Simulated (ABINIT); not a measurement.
# AlAs (F-43m): a self-consistent loop beyond G0W0, cycle by cycle, part 2 of 2

Aim: iterate the self-energy on AlAs (F-43m) and follow the gap from cycle to cycle.

ABINIT 10.8.3; LDA and many-body steps on it, plane waves. Known limits of the many-body steps: not at the basis limit; no spin-orbit coupling; coarse k mesh.

So far. Step 11 (QSGW, cycle 3): Against the cycle before, the gap moves by +0.064 eV.

## Step 14: QSGW, cycle 4

This step: QSGW on LDA, plane waves, norm-conserving pseudopotentials.

File run.abi:

```
acell 3*1.0 Angstrom
rprim 
  0.000000000000 2.830400000000 2.830400000000
  2.830400000000 0.000000000000 2.830400000000
  2.830400000000 2.830400000000 -0.000000000000
ntypat 2
znucl 13 33
natom 2
typat 1 2
xred 
  0.000000000000 0.000000000000 0.000000000000
  0.250000000000 0.250000000000 0.250000000000
pp_dirpath "pseudos"
pseudos "Al.upf, As.upf"
ecut 44
ngkpt 4 4 4
nshiftk 1
shiftk 0 0 0
kptopt 1
chksymbreak 0
istwfk *1
occopt 1
irdwfk 1
optdriver 4
nband 183
gwcalctyp 28
ecutsigx 44
symsigma 0
nkptgw 8
kptgw 
  0.0000000000 0.0000000000 0.0000000000
  0.2500000000 0.0000000000 0.0000000000
  0.5000000000 0.0000000000 0.0000000000
  0.2500000000 0.2500000000 0.0000000000
  0.5000000000 0.2500000000 0.0000000000
  -0.2500000000 0.2500000000 0.0000000000
  0.5000000000 0.5000000000 0.0000000000
  -0.2500000000 0.5000000000 0.2500000000
bdgw 
  11 20
  11 20
  11 20
  11 20
  11 20
  11 20
  11 20
  11 20
ecuteps 9.7
irdscr 1
ppmodel 1
irdqps 1
rhoqpmix 0.3
indata_prefix "in"
outdata_prefix "out"
tmpdata_prefix "tmp"
```

Command:

```bash
OMP_NUM_THREADS=1 mpirun -n 4 abinit run.abi > log
```

Wall time 14 min (4 MPI ranks of Arm Neoverse V2, shared host); peak memory 2.2 GiB; 54 min of CPU time.

Numbers from this step:

```
quasiparticle gap on the mesh                         : 2.148 eV
gap of the density functional on the mesh             : 1.346 eV
k of the valence top                                  : 0, 0, 0
k of the conduction bottom                            : 0.5, 0.5, 0
least direct quasiparticle gap on the computed points : 2.969 eV
```

Against the cycle before, the gap moves by +0.027 eV.

## Step 15: Screening, 4×4×4 mesh, 183 bands, screening to 264 eV

This step: RPA screening on LDA, plane waves, norm-conserving pseudopotentials.

File run.abi:

```
acell 3*1.0 Angstrom
rprim 
  0.000000000000 2.830400000000 2.830400000000
  2.830400000000 0.000000000000 2.830400000000
  2.830400000000 2.830400000000 -0.000000000000
ntypat 2
znucl 13 33
natom 2
typat 1 2
xred 
  0.000000000000 0.000000000000 0.000000000000
  0.250000000000 0.250000000000 0.250000000000
pp_dirpath "pseudos"
pseudos "Al.upf, As.upf"
ecut 44
ngkpt 4 4 4
nshiftk 1
shiftk 0 0 0
kptopt 1
chksymbreak 0
istwfk *1
occopt 1
irdwfk 1
optdriver 3
nband 183
ecuteps 9.7
inclvkb 2
awtr 1
symchi 1
gwcalctyp 28
mbpt_sciss 1.069 eV
nqptdm 1
qptdm 
  0 0 0
indata_prefix "in"
outdata_prefix "out"
tmpdata_prefix "tmp"
```

It took 16 s on 4 MPI ranks; peak memory 1.7 GiB; 65 s of CPU time.

This step gave:

```
ε∞ with local fields, on this mesh, along the program's q direction : 12.31
the same without local fields                                       : 13.59
plasma frequency                                                    : 28.12 eV
plane waves in the screening matrix                                 : 459
```

This screening uses the functional's bands under a rigid shift, the mean opening of the cycle before.

## Step 16: Screening, 4×4×4 mesh, 183 bands, screening to 264 eV

This step: RPA screening on LDA from quasiparticle energies and orbitals, plane waves, norm-conserving pseudopotentials.

Edit run.abi of step 15 so:

```diff
@@ -29,7 +29,13 @@
 symchi 1
+irdqps 1
 gwcalctyp 28
-mbpt_sciss 1.069 eV
-nqptdm 1
+nqptdm 7
 qptdm 
-  0 0 0
+  0.2500000000 0.0000000000 0.0000000000
+  0.5000000000 0.0000000000 0.0000000000
+  0.2500000000 0.2500000000 0.0000000000
+  0.5000000000 0.2500000000 0.0000000000
+  -0.2500000000 0.2500000000 0.0000000000
+  0.5000000000 0.5000000000 0.0000000000
+  -0.2500000000 0.5000000000 0.2500000000
 indata_prefix "in"
```

File mrgscr.stdin:

```
2
merged
q0_SCR
out_SCR
1
```

Command:

```bash
OMP_NUM_THREADS=1 mpirun -n 4 abinit run.abi > log; mrgscr < mrgscr.stdin
```

Elapsed: 2 min, on 4 MPI ranks; peak memory 1.8 GiB; 8 min of CPU time.

Numbers from this step:

* plasma frequency: 28.12 eV
* plane waves in the screening matrix: 459

This screening reads the quasiparticle levels of the cycle before.

## Step 17: QSGW, cycle 5

This step: QSGW on LDA, plane waves, norm-conserving pseudopotentials.

Edit run.abi of step 16 so:

```diff
@@ -23,12 +23,10 @@
 irdwfk 1
-optdriver 3
+optdriver 4
 nband 183
-ecuteps 9.7
-inclvkb 2
-awtr 1
-symchi 1
-irdqps 1
 gwcalctyp 28
-nqptdm 7
-qptdm 
+ecutsigx 44
+symsigma 0
+nkptgw 8
+kptgw 
+  0.0000000000 0.0000000000 0.0000000000
   0.2500000000 0.0000000000 0.0000000000
@@ -40,2 +38,16 @@
   -0.2500000000 0.5000000000 0.2500000000
+bdgw 
+  11 20
+  11 20
+  11 20
+  11 20
+  11 20
+  11 20
+  11 20
+  11 20
+ecuteps 9.7
+irdscr 1
+ppmodel 1
+irdqps 1
+rhoqpmix 0.3
 indata_prefix "in"
```

Command:

```bash
OMP_NUM_THREADS=1 mpirun -n 4 abinit run.abi > log
```

It took 14 min on 4 MPI ranks; peak memory 2.2 GiB.

Numbers from this step:

| Item | Value |
| --- | --- |
| quasiparticle gap on the mesh | 2.162 eV |
| gap of the density functional on the mesh | 1.346 eV |
| k of the valence top | 0, 0, 0 |
| k of the conduction bottom | 0.5, 0.5, 0 |
| least direct quasiparticle gap on the computed points | 2.983 eV |

Against the cycle before, the gap moves by +0.014 eV.

## Step 18: Side by side

Times are wall times on 4 MPI ranks of Arm Neoverse V2, shared host, good to a factor of about two. A run's time includes the screening step that it read.

```
          run   mesh  bands  screening cutoff (eV)  DFT gap (eV)  gap on the mesh (eV)  direct (eV)  ε∞ used     time
         G0W0  4×4×4    183                    264         1.346                 1.859        2.660    15.77  3.3 min
QSGW, cycle 1  4×4×4    183                    264         1.346                 2.007        2.889    15.77   15 min
QSGW, cycle 2  4×4×4    183                    264         1.346                 2.057        2.891    12.58   15 min
QSGW, cycle 3  4×4×4    183                    264         1.346                 2.121        2.944    12.48   16 min
QSGW, cycle 4  4×4×4    183                    264         1.346                 2.148        2.969    12.37   16 min
QSGW, cycle 5  4×4×4    183                    264         1.346                 2.162        2.983    12.31   16 min
```

## Step 19: Outcome

```
G0W0          : 1.859 eV
QSGW, cycle 1 : 2.007 eV
QSGW, cycle 2 : 2.057 eV
QSGW, cycle 3 : 2.121 eV
QSGW, cycle 4 : 2.148 eV
QSGW, cycle 5 : 2.162 eV
known limits  : not at the basis limit; no spin-orbit coupling; coarse k mesh
```

In words: Only the bands that the input lists are updated; the others, empty or deep, keep the functional's energies or take a rigid shift. QSGW ends at 2.16 eV, +0.30 eV from G0W0, after 5 cycles that took 76 min beside the first screening; the last moved the gap by 0.014 eV. Against experiment, by QSGW, cycle 5: the direct gap of 2.98 eV lies −0.03 eV from the measured 3.018 eV (direct, 300 K, quoted 2023). An exciton line or allowed optical edge lies below the quasiparticle gap by the binding energy; a forbidden edge can push the onset above it. These are gaps on the mesh, at modest bands and cutoff. The calculation has static nuclei and no excitons; a measured gap holds zero-point and thermal motion, which mostly lowers it. Bands and cutoff are finite, so the gap is not at the basis limit. The miss can reach some tenths of an eV and take either sign; the mesh is an error of its own. The 4×4×4 mesh is coarse for this cell, which bears on the long-range parts of exchange and screening. In the updated screening the q = 0 part is built from Kohn-Sham bands under a rigid shift, the other q from the quasiparticle levels. The many-body steps are scalar-relativistic: spin-orbit coupling is not in them.

[Paths, hosts, dates, memory and timing lines, banners, echoed tables and standing remarks are left out of the program output.]

[Logs are printed without paths, hosts, clocks, repeated set-up lines and the standing remarks that a program may print on its own settings, such as how far it seeks lower states.]

[Runs of the session that timed out or met a known fault of the program may be left out.]

[Hosts, paths, dates, database ids (printed as entryN), source tags and the programs' standing remarks are cut or masked in the printed files.]

[G0W0 gaps are taken among the corrected bands and points alone; a level outside them can change the order at an edge.]

[Where the unnamed code stands beside ABINIT at settings called matched, ABINIT's density can come from a denser mesh and the files from another edition; pairs whose starting gaps differed by over 0.03 eV were left out, so agreement reads better than it is.]
